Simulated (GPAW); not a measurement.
Records of electronic-structure calculations.

## How PbSe (Clausthalite) absorbs and reflects light

Symmetry: Fm-3m, No. 225, cubic system. Conventional cell: a = 6.121 Å, b = 6.121 Å, c = 6.121 Å, α = 90.00°, β = 90.00°, γ = 90.00°. Nearest to Pb lie 6 Se at 3.06 Å. Se has 6 Pb at 3.06 Å nearest. Farther neighbours and most contacts between anions are not listed.

```xyz
2
Lattice="0.0000 3.0606 3.0606 3.0606 0.0000 3.0606 3.0606 3.0606 0.0000" Properties=species:S:1:pos:R:3 pbc="T T T"
Pb    0.0000    0.0000    0.0000
Se    3.0606    3.0606    3.0606
```

| Property | Result |
| --- | --- |
| method | DFT, PBE, plane-wave PAW (GPAW data sets), scalar-relativistic, RPA, optical limit |
| program | GPAW 26.7.0 |
| settings | response mesh 10×10×10, line width 0.15 eV, local field cutoff 50 eV, cutoff 500 eV, RPA kernel |
| cost | 1 run, 8.6 s in all on 1 thread of AMD EPYC 9R14 (Zen 4), shared host (the runs of this entry) |
| notes | Excitons and phonon-assisted transitions are missing; PBE gaps are as a rule too small, which pulls the onset down and ε∞ up, while the missing spin-orbit coupling works the other way with such heavy atoms. Distinct maxima of Im ε, read by a parabola through the highest points, lie at 0.25 eV (8.0), 2.39 eV (50) and 3.19 eV (19). |
| electronic dielectric constant ε∞, mean over x, y and z (by symmetry where fewer were run) (RPA) | 27.4 |
| main peak of Im epsilon, first axis | 2.39 eV |

At this level (PBE, RPA) PbSe has ε∞ = 27.4 and n = 4.69 at 1550 nm, and Im ε peaks at 2.4 eV. Local fields change the static value along x from 29.19 to 27.40 (-6 %).

## Dielectric function and optical constants of SiC (Moissanite 3C)

Symmetry: F-43m, No. 216, cubic system. The conventional cell has a = 4.358 Å, b = 4.358 Å, c = 4.358 Å, α = 90.00°, β = 90.00°, γ = 90.00°. Nearest to Si lie 4 C at 1.89 Å. C has 4 Si at 1.89 Å nearest. Farther neighbours are not listed.

```xyz
2
Lattice="0.0000 2.1790 2.1790 2.1790 0.0000 2.1790 2.1790 2.1790 0.0000" Properties=species:S:1:pos:R:3 pbc="T T T"
Si    0.0000    0.0000    0.0000
C     3.2685    3.2685    3.2685
```

- method: DFT, PBE, plane-wave PAW (GPAW data sets), scalar-relativistic, RPA, optical limit (and 2 further levels or steps)
- program: GPAW 26.7.0
- settings of one run: response mesh 14×14×14, line width 0.15 eV, local field cutoff 50 eV, cutoff 500 eV, RPA kernel
- cost: 3 runs, 14 s in all on 1 thread of AMD EPYC 9R14 (Zen 4), shared host (the runs of this entry)
- notes: Excitons and phonon-assisted transitions are missing; PBE gaps are as a rule too small, which pulls the onset down and ε∞ up. Distinct maxima of Im ε, read by a parabola through the highest points, lie at 6.80 eV (22), 8.32 eV (14), 9.16 eV (8.6) and 10.11 eV (6.9).
- electronic dielectric constant ε∞, mean over x, y and z (by symmetry where fewer were run) (RPA): 6.72
- main peak of Im epsilon, first axis: 6.80 eV

At this level (PBE, RPA) SiC has ε∞ = 6.72 and n = 2.61 at 1550 nm, and Im ε peaks at 6.8 eV. On the mesh the gap is 1.35 eV and the least direct gap 4.54 eV, so on this mesh the band edges lie at different points.

[Machine, clock and banner lines and Python warnings are left out of the logs.]

[Logs are printed without paths, hosts, clocks, repeated set-up lines and the standing remarks that a program may print on its own settings, such as how far it seeks lower states.]

[Hosts, paths, dates, database ids (printed as entryN), source tags and the programs' standing remarks are cut or masked in the printed files.]
